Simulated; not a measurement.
**Polarisability and absorbance of two-dimensional Si (model structure)**

Aim: how much light one layer of Si (model structure) absorbs, and at which energies. The structure is a model built here, which may or may not match a known phase.

Main program and level: unnamed code; DFT, PBE, plane-wave PAW, default files, scalar-relativistic, independent-particle optical response without local fields.

**1. Set-up**

The cell holds 2 atoms: 2 Si. Cell: a = 3.494 Å, b = 3.494 Å, c = 23.896 Å, α = 90.0°, β = 90.0°, γ = 60.0°. All C replaced by Si in a single layer of C. Vacuum lies along c. The height across the vacuum is the one that the program set for its solve, not the one typed.

Structure file:

```cif
data_structure
_symmetry_space_group_name_H-M 'P 1'
_symmetry_Int_Tables_number 1
_cell_length_a 3.4937
_cell_length_b 3.4937
_cell_length_c 23.8960
_cell_angle_alpha 90.000
_cell_angle_beta 90.000
_cell_angle_gamma 60.000
_cell_volume 252.60
loop_
_atom_site_label
_atom_site_type_symbol
_atom_site_fract_x
_atom_site_fract_y
_atom_site_fract_z
_atom_site_occupancy
Si1 Si 0.00000 0.00000 0.33449 1
Si2 Si 0.66667 0.66667 0.33650 1
```

**2. Relaxation**

Spectra hang on bond lengths, so the cell is first brought to its minimum.

This step: DFT, PBE, plane-wave PAW, default files, scalar-relativistic, relaxation.

Input file input.yaml:

```yaml
crystal:
  lattice:
    - [3.49375, 0.0, 0.0]
    - [1.746875, 3.02567626, 0.0]
    - [0.0, 0.0, 16.03395]
  atoms:
    - { symbol: Si, position: [0.0, 0.0, 0.49850251] }
    - { symbol: Si, position: [0.66666667, 0.66666667, 0.50149749] }
  periodic: [true, true, false]
kpoints:
  mp_grid: { grid: [9, 9, 1] }
scf:
  occupations: { method: fermi_dirac, width: 0.05 }
hamiltonian:
  xc: pbe
  pseudopotentials: { kind: paw }
output:
  forces: true
  stress: true
relax:
  f_tol: 0.02
  max_steps: 50
  cell: {}
```

The run is started by

```
$ dft run input.yaml --threads 4 --pin off --max-ram 8192MiB --backend cpu --events-out ev --progress --plain --runs-dir out
```

Numbers of over 12 decimals in the logs are rounded to 6 here.

The log of the run:

```text
Warning: crystal.periodic: the lattice vector that does not repeat stood 0.000° off the slab's normal, 16.034 Å along it as the deck builds it. The run solves the slab on a vector along the normal, 23.896 Å long, with every atom where it was (on the deck's vector they left 15.99 Å outside them, and the widest stretch free of ions among them is 0.05 Å). A fractional position that the run reports is one of the run's ce [...]
crystal.periodic: the lattice vector that does not repeat stood 0.000° off the slab's normal, 16.034 Å along it as the deck builds it. The run solves the slab on a vector along the normal, 23.896 Å long, with every atom where it was (on the deck's vector they left 15.99 Å outside them, and the widest stretch free of ions among them is 0.05 Å). A fractional position that the run reports is one of the run's cell, which [...]
Engine: dft, aarch64-unknown-linux-gnu
Pseudopotentials: kind: paw
Pseudopotential: Si, paw, valence charge 4, recommended cutoff 420 eV (normal), Si.paw
Functional definition: PBE
  parameter kappa = 0.804
  parameter beta = 0.066725
  exchange = pbe_x(kappa = kappa, mu = beta*pi^2/3)
  correlation = pbe_c(beta = beta)
Crystal: 2 atoms, lattice volume = 252.604 Å³
Basis set: ecut = 420 eV, 4921 PW (Γ), exchange–correlation on 48×48×320 points (8 copies of the dense FFT grid, shifted against one another)
Bands: 8, of which v1, the nominal top of the filled ones, is band 4 counted from 1 (3 counted from 0)
Symmetry: 12 space group operations
Space group: P-3m1 (ITA 164), of the structure as read, at distance tolerance 6.3e-5 Å
k-points: 12 of 81
Non-local potential: Si, projectors of the file, l = 0: 2, l = 1: 2, l = 2: 2
PAW form: soft (Blöchl's): semilocal exchange-correlation on the pseudo side does not see the compensation charge
PAW one-centre angular grid: Si, 110 points (default); XC on 64 Gauss nodes
Initial density: superposition of atomic densities (neutral atoms: chi_scale 0, normalization atom), corrected by the library's trained network
Initial wavefunctions: pseudopotential atomic-orbital guess
Functional: x = pbe(κ = 0.804, μ = 0.219515), c = pbe(β = 0.066725)
SCF iter   1: F=—  HF=-1268.783633 eV  |F-HF|=—  |Δ(HF+E_count)|=         —  Δρ=8.79e-4  dr2=2.49e-3  ethr=1.77e-3  ⟨swp⟩=11.5  Hψ=1308  notcnv=0
preconditioner: auto → LDOS  [insulator: Δε(μ)=0.980 eV  Ē_g=9.497 eV  σ=0.050 eV  W_gap=0.50  n_scr=10 (ndim 8)  ℏωp=6.6 eV  f_vac=0.786  D(μ)=0.49/eV (n_scr^D=4)  ε∞_Penn≈1.5  β→1.0]
SCF iter   2: F=—  HF=-1268.788773 eV  |F-HF|=—  |Δ(HF+E_count)|=   5.14e-3  Δρ=1.56e-4  dr2=4.60e-5  ethr=3.11e-5  ⟨swp⟩=4.5  Hψ=374  notcnv=0
SCF iter   3: F=—  HF=-1268.788812 eV  |F-HF|=—  |Δ(HF+E_count)|=   3.90e-5  Δρ=2.78e-5  dr2=2.88e-6  ethr=5.75e-7  ⟨swp⟩=3.1  Hψ=206  notcnv=0
SCF iter   4: F=—  HF=-1268.788813 eV  |F-HF|=—  |Δ(HF+E_count)|=   1.13e-6  Δρ=8.61e-6  dr2=2.02e-7  ethr=3.59e-8  ⟨swp⟩=3.1  Hψ=172  notcnv=0
iter 5 did not close the SCF: its close was put off for the readings that it lacked (scf_convergence_deferred on its scf_iter line)
SCF iter   5: F=-1268.788814 eV  HF=-1268.788814 eV  |F-HF|=8.00e-8  |Δ(HF+E_count)|=   1.01e-6  Δρ=1.55e-6  dr2=1.04e-8  ethr=2.52e-9  ⟨swp⟩=3.1  Hψ=167  notcnv=0
SCF iter   6: F=-1268.788814 eV  HF=-1268.788814 eV  |F-HF|=2.56e-9  |Δ(HF+E_count)|=   8.14e-8  Δρ=2.69e-7  dr2=2.27e-10  ethr=1.30e-10  ⟨swp⟩=3.5  Hψ=441  notcnv=0
SCF 1 converged in 6 iterations: F = -1268.788814 eV  dr2 = 2.27e-10
  greatest PAW one-centre occupation: 0.688 electrons in one spin orbital (limit 2), on the Si atom at site 1 (counted from 0), in its partial waves of l = 0
relax step   1: F+E_penalty+E_count = -1268.78881428 eV  Δ(F+E_penalty+E_count) = +0.000e0 eV  max|allowed force component| = 2.731e-1 eV/Å  Δτ_max = 0.0000 Å  P = +22.948 N/m  Ω = 252.604 Å³  fix = [c, alpha, beta]  reactions: c +0.000 N/m  (6 SCF iters, dr2 threshold 1.00e-7 eV, accepted)
Crystal: 2 atoms, lattice volume = 277.857 Å³
Basis set: ecut = 420 eV, 5395 PW (Γ), exchange–correlation on 48×48×320 points (8 copies of the dense FFT grid, shifted against one another)
Initial density: handed on by an earlier stage of this run
Initial wavefunctions: those handed on with the density
iter 1 solved again at ethr=1.20e-3 eV; its pass at ethr=3.10e-3 eV (dr2=9.57e-2 eV) is discarded
SCF iter   1: F=—  HF=-1269.901953 eV  |F-HF|=—  |Δ(HF+E_count)|=         —  Δρ=4.16e-3  dr2=9.45e-2  ethr=1.20e-3  ⟨swp⟩=1.9  Hψ=1216  notcnv=0
preconditioner: auto → LDOS  [metal: Δε(μ)=0.000 eV  Ē_g=8.921 eV  σ=0.050 eV  W_gap=0.00  n_scr=10 (ndim 8)  ℏωp=6.3 eV  f_vac=0.775  D(μ)=0.49/eV (n_scr^D=4)  β→1.0]
SCF iter   2: F=—  HF=-1269.858653 eV  |F-HF|=—  |Δ(HF+E_count)|=   4.33e-2  Δρ=1.60e-3  dr2=7.84e-3  ethr=1.18e-3  ⟨swp⟩=3.5  Hψ=254  notcnv=0
SCF iter   3: F=—  HF=-1269.857527 eV  |F-HF|=—  |Δ(HF+E_count)|=   1.13e-3  Δρ=1.71e-4  dr2=1.10e-4  ethr=9.80e-5  ⟨swp⟩=3.4  Hψ=307  notcnv=0
SCF iter   4: F=—  HF=-1269.857516 eV  |F-HF|=—  |Δ(HF+E_count)|=   1.04e-5  Δρ=2.56e-5  dr2=2.20e-6  ethr=1.37e-6  ⟨swp⟩=3.1  Hψ=195  notcnv=0
SCF iter   5: F=-1269.857519 eV  HF=-1269.857519 eV  |F-HF|=1.10e-7  |Δ(HF+E_count)|=   2.86e-6  Δρ=3.90e-6  dr2=4.86e-8  ethr=2.50e-9  ⟨swp⟩=7.5  Hψ=447  notcnv=0
SCF 2 converged in 5 iterations: F = -1269.857519 eV  dr2 = 4.86e-8
  greatest PAW one-centre occupation: 0.661 electrons in one spin orbital (limit 2), on the Si atom at site 1 (counted from 0), in its partial waves of l = 0
relax step   2: F+E_penalty+E_count = -1269.85751942 eV  Δ(F+E_penalty+E_count) = -1.069e0 eV  max|allowed force component| = 2.028e-1 eV/Å  Δτ_max = 0.0136 Å  P = +10.277 N/m  Ω = 277.857 Å³  energy of the carried Pulay correction = -5.365e-4 eV  fix = [c, alpha, beta]  reactions: c +0.000 N/m  (5 SCF iters, dr2 threshold 2.00e-7 eV, accepted)
Crystal: 2 atoms, lattice volume = 301.268 Å³
Basis set: ecut = 420 eV, 5911 PW (Γ), exchange–correlation on 48×48×320 points (8 copies of the dense FFT grid, shifted against one another)
iter 1 solved again at ethr=7.31e-4 eV; its pass at ethr=3.10e-3 eV (dr2=5.85e-2 eV) is discarded
SCF iter   1: F=—  HF=-1270.278750 eV  |F-HF|=—  |Δ(HF+E_count)|=         —  Δρ=3.21e-3  dr2=5.82e-2  ethr=7.31e-4  ⟨swp⟩=2.2  Hψ=1176  notcnv=0
preconditioner: auto → LDOS  [metal: Δε(μ)=0.000 eV  Ē_g=8.613 eV  σ=0.050 eV  W_gap=0.00  n_scr=10 (ndim 8)  ℏωp=6.1 eV  f_vac=0.770  D(μ)=0.49/eV (n_scr^D=4)  β→1.0]
SCF iter   2: F=—  HF=-1270.252859 eV  |F-HF|=—  |Δ(HF+E_count)|=   2.59e-2  Δρ=1.17e-3  dr2=4.83e-3  ethr=7.27e-4  ⟨swp⟩=3.3  Hψ=260  notcnv=0
SCF iter   3: F=—  HF=-1270.252011 eV  |F-HF|=—  |Δ(HF+E_count)|=   8.48e-4  Δρ=1.20e-4  dr2=5.75e-5  ethr=6.04e-5  ⟨swp⟩=2.8  Hψ=286  notcnv=0
SCF iter   4: F=—  HF=-1270.251994 eV  |F-HF|=—  |Δ(HF+E_count)|=   1.67e-5  Δρ=2.51e-5  dr2=2.57e-6  ethr=7.19e-7  ⟨swp⟩=3.1  Hψ=187  notcnv=0
SCF iter   5: F=-1270.251997 eV  HF=-1270.251996 eV  |F-HF|=6.96e-8  |Δ(HF+E_count)|=   1.99e-6  Δρ=3.26e-6  dr2=4.27e-8  ethr=2.50e-9  ⟨swp⟩=7.2  Hψ=434  notcnv=0
SCF 3 converged in 5 iterations: F = -1270.251997 eV  dr2 = 4.27e-8
  greatest PAW one-centre occupation: 0.644 electrons in one spin orbital (limit 2), on the Si atom at site 1 (counted from 0), in its partial waves of l = 0
relax step   3: F+E_penalty+E_count = -1270.25199651 eV  Δ(F+E_penalty+E_count) = -3.945e-1 eV  max|allowed force component| = 1.608e-1 eV/Å  Δτ_max = 0.0308 Å  P = +2.821 N/m  Ω = 301.268 Å³  energy of the carried Pulay correction = -9.905e-4 eV  fix = [c, alpha, beta]  reactions: c +0.000 N/m  (5 SCF iters, dr2 threshold 2.00e-7 eV, accepted)
[...]
relax step   4: F+E_penalty+E_count = -1270.32182193 eV  Δ(F+E_penalty+E_count) = -6.983e-2 eV  max|allowed force component| = 1.471e-1 eV/Å  Δτ_max = 0.1058 Å  P = +0.670 N/m  Ω = 307.964 Å³  energy of the carried Pulay correction = -1.113e-3 eV  fix = [c, alpha, beta]  reactions: c +0.000 N/m  (5 SCF iters, dr2 threshold 2.00e-7 eV, accepted)
[...]
relax step   5: F+E_penalty+E_count = -1270.20130668 eV  Δ(F+E_penalty+E_count) = +1.205e-1 eV  max|allowed force component| = 9.788e-1 eV/Å  Δτ_max = 0.1960 Å  P = -1.754 N/m  Ω = 313.465 Å³  energy of the carried Pulay correction = -1.212e-3 eV  fix = [c, alpha, beta]  (5 SCF iters, dr2 threshold 2.00e-7 eV, rejected (line search))
[...]
relax step   6: F+E_penalty+E_count = -1270.33171192 eV  Δ(F+E_penalty+E_count) = -9.890e-3 eV  max|allowed force component| = 8.638e-4 eV/Å  Δτ_max = 0.0559 Å  P = +0.125 N/m  Ω = 308.389 Å³  energy of the carried Pulay correction = -1.121e-3 eV  fix = [c, alpha, beta]  reactions: c +0.000 N/m  (7 SCF iters, accepted)
[...]
relax step   7: F+E_penalty+E_count = -1270.33183209 eV  Δ(F+E_penalty+E_count) = -1.202e-4 eV  max|allowed force component| = 4.239e-4 eV/Å  Δτ_max = 0.0020 Å  P = +0.012 N/m  Ω = 309.138 Å³  energy of the carried Pulay correction = -1.135e-3 eV  fix = [c, alpha, beta]  reactions: c +0.000 N/m  (4 SCF iters, dr2 threshold 3.88e-8 eV, accepted)
[...]
relax step   8: F+E_penalty+E_count = -1270.33716610 eV  Δ(F+E_penalty+E_count) = -5.334e-3 eV  max|allowed force component| = 5.446e-4 eV/Å  Δτ_max = 0.0000 Å  P = +0.078 N/m  Ω = 309.138 Å³  fix = [c, alpha, beta]  reactions: c +0.000 N/m  stress off target by 7.75e-2 N/m on what of the cell is left free  SCF on the basis re-selected at this cell (its energy is not comparable with the rows above)  (5 SCF iters)
[...]
relax step   9: F+E_penalty+E_count = -1270.33721213 eV  Δ(F+E_penalty+E_count) = -4.603e-5 eV  max|allowed force component| = 8.928e-7 eV/Å  Δτ_max = 0.0017 Å  P = +0.005 N/m  Ω = 309.649 Å³  energy of the carried Pulay correction = -1.002e-5 eV  fix = [c, alpha, beta]  reactions: c +0.000 N/m  (4 SCF iters, dr2 threshold 1.49e-8 eV, accepted)
iter 1 solved again at ethr=7.92e-7 eV; its pass at ethr=3.10e-3 eV (dr2=6.34e-5 eV) is discarded
SCF iter   1: F=—  HF=-1270.337194 eV  |F-HF|=—  |Δ(HF+E_count)|=         —  Δρ=1.41e-6  dr2=3.45e-9  ethr=7.92e-7  ⟨swp⟩=4.8  Hψ=1672  notcnv=0
eigensolver tolerance schedule: the retry pair's looser diagonalisation over-reported the residual by 18359.20 of it (diagonalisation noise at an unbounded share of the residual, at the tolerance the schedule requests for it); recorded, not acted on — ethr = c·dr2/N_el stays at c = 1.0e-1
preconditioner: auto → LDOS  [insulator: Δε(μ)=0.739 eV  Ē_g=8.415 eV  σ=0.050 eV  W_gap=0.50  n_scr=10 (ndim 8)  ℏωp=6.0 eV  f_vac=0.761  D(μ)=0.49/eV (n_scr^D=4)  ε∞_Penn≈1.5  β→1.0]
SCF iter   2: F=—  HF=-1270.337225 eV  |F-HF|=—  |Δ(HF+E_count)|=   3.14e-5  Δρ=1.06e-6  dr2=2.62e-9  ethr=4.32e-11  ⟨swp⟩=5.3  Hψ=292  notcnv=0
SCF iter   3: F=—  HF=-1270.337225 eV  |F-HF|=—  |Δ(HF+E_count)|=   5.74e-8  Δρ=4.53e-7  dr2=4.53e-10  ethr=3.28e-11  ⟨swp⟩=1.0  Hψ=96  notcnv=0
SCF iter   4: F=—  HF=-1270.337225 eV  |F-HF|=—  |Δ(HF+E_count)|=   5.91e-8  Δρ=3.04e-7  dr2=2.55e-10  ethr=5.66e-12  ⟨swp⟩=2.2  Hψ=151  notcnv=0
SCF iter   5: F=—  HF=-1270.337225 eV  |F-HF|=—  |Δ(HF+E_count)|=   2.33e-9  Δρ=1.44e-7  dr2=5.03e-11  ethr=3.19e-12  ⟨swp⟩=2.2  Hψ=123  notcnv=0
SCF iter   6: F=-1270.337225 eV  HF=-1270.337225 eV  |F-HF|=5.05e-10  |Δ(HF+E_count)|=   1.94e-9  Δρ=3.48e-8  dr2=2.60e-12  ethr=1.00e-12  ⟨swp⟩=8.3  Hψ=482  notcnv=0
SCF 10 converged in 6 iterations: F = -1270.337225 eV  dr2 = 2.60e-12
relax step  10: F+E_penalty+E_count = -1270.33722516 eV  Δ(F+E_penalty+E_count) = -1.303e-5 eV  max|allowed force component| = 6.013e-6 eV/Å  Δτ_max = 0.0000 Å  P = +0.005 N/m  Ω = 309.649 Å³  fix = [c, alpha, beta]  reactions: c +0.000 N/m  stress off target by 5.20e-3 N/m on what of the cell is left free  SCF on the basis re-selected at this cell (its energy is not comparable with the rows above)  (6 SCF iters)
basis re-selected at this cell: Δ(F+E_penalty+E_count) = -1.303e-5 eV, ΔP = +0.000 N/m vs the last step (what re-selecting the basis moved, of the pressure what is left beyond the Pulay correction that the steps carried, after the strain that the cell walked since its last selection, with what the two solves' SCF thresholds leave and, on support functions, any second-order correction that the steps lacked; it is no m [...]
SCF converged after 6 iterations
Free energy (F): -1270.337225 eV
Harris-Foulkes:  -1270.337225 eV  (|F-HF|=5.05e-10)
Internal energy: -1270.333801 eV  (E = F + TS)
E sigma→0 (E₀):  -1270.335513 eV
Entropy (-TS):   -0.003424 eV (-1.712 meV/atom)
Fermi energy:    -4.597696 eV
--- Per-component energies (eV) ---
  E_band       = -76.302581
  E_kinetic    = 77.658749
  E_local      = -2387.619751  (includes V_loc(G=0)·N_el)
  E_nonlocal   = 52.292170
  E_hartree    = 1138.443000
  E_xc         = -108.474594
  E_vxc        = -90.804820  (∫ρ·V_xc dr)
  E_paw        = -1025.329912  (= ΣΔE_a)
  E_vpaw       = -4.714951  (= ΣTr[D̂ρ^β])
  E_aug_tail   = 0.000013  (compensation charges beyond the density's cutoff)
  E_ewald      = 982.696524
  E_smearing   = -0.003424  (= −TS)
  E_closure    = -0.000000  (closes the sum)
  Σ components = -1270.337225   (vs F -1270.337225, Δ=0.00e0)
--- Forces (eV/Å), atoms counted from 1 ---
  atom   1  Si     0.00000000     0.00000000     0.00000601
  atom   2  Si    -0.00000000    -0.00000000    -0.00000601
  max |Σ_I F_I| component: 9.25e-18 eV/Å
--- 2D stress c σ (N/m, compression-positive) ---
        0.005197      -0.000000      -0.000000
       -0.000000       0.005197      -0.000000
       -0.000000      -0.000000       0.000000
  P = ½ c Tr σ = 0.0052 N/m
--- Relaxed structure (8 steps of the walk, 7 accepted, 2 SCFs on fresh bases) ---
  F+E_penalty+E_count = -1270.33722516 eV   max|allowed force component| = 6.013e-6 eV/Å   (the final SCF, on the basis selected at the relaxed cell)
  cell:  # Å, volume = 309.6489 Å³
    - [3.868178, 0.0, 0]
    - [1.934089, 3.349940, 0]
    - [0, 0, 23.896042719142]
  atoms:
    - { symbol: Si, position: [-3.5569757499831755e-17, 1.156482248386155e-18, 0.326017] }
    - { symbol: Si, position: [0.666667, 0.666667, 0.344971] }
```

The job ended after 4.4 s (4 threads of Arm Neoverse V2, shared host; peak memory 0.46 GiB; 15 s of CPU time).

With the open boundary the program solves in a cell lengthened to 23.9 Å along the normal; volumes below are of that cell.

Relaxation path:

| step | energy less that of the first step (eV) | largest force component (eV/Å) | volume (Å³) |
| --- | --- | --- | --- |
| 1 | 0.0000 | 0.2731 | 252.60 |
| 2 | -1.0687 | 0.2028 | 277.86 |
| 3 | -1.4632 | 0.1608 | 301.27 |
| 4 | -1.5330 | 0.1471 | 307.96 |
| 5 | -1.4125 | 0.9788 | 313.46 |
| 6 | -1.5429 | 0.0009 | 308.39 |
| 7 | -1.5430 | 0.0004 | 309.14 |
| 8* | -1.5484 | 0.0005 | 309.14 |
| 9 | -1.5484 | 0.0000 | 309.65 |
| 10* | -1.5484 | 0.0000 | 309.65 |

Relaxation steps marked * repeat the geometry before them on a plane-wave basis chosen anew for their cell, so energy and pressure can jump there. Relaxation step 5 was tried and not accepted.

The run keeps the 12 symmetry operations that it works with, so distortions that break them were not tested.

| cell as run | before | after | change |
| --- | --- | --- | --- |
| a (Å) | 3.494 | 3.868 | +10.7 % |
| b (Å) | 3.494 | 3.868 | +10.7 % |

The atoms that moved most (Å, along periodic axes as changes of fractional coordinates times the final cell, across vacuum about the mean position):

| atom | dx | dy | dz | length |
| --- | --- | --- | --- | --- |
| Si1 | 0.000 | 0.000 | -0.202 | 0.202 |
| Si2 | 0.000 | 0.000 | 0.202 | 0.202 |

The relaxed structure:

```xyz
2
Lattice="3.8682 0.0000 0.0000 1.9341 3.3499 0.0000 0.0000 0.0000 23.8960" Properties=species:S:1:pos:R:3
Si    0.0000    0.0000    7.7905
Si    3.8682    2.2333    8.2434
```

[end of part 1 of 2]

[Logs are printed without paths, hosts, clocks, repeated set-up lines and the standing remarks that a program may print on its own settings, such as how far it seeks lower states.]

[Hosts, paths, dates, database ids (printed as entryN), source tags and the programs' standing remarks are cut or masked in the printed files.]
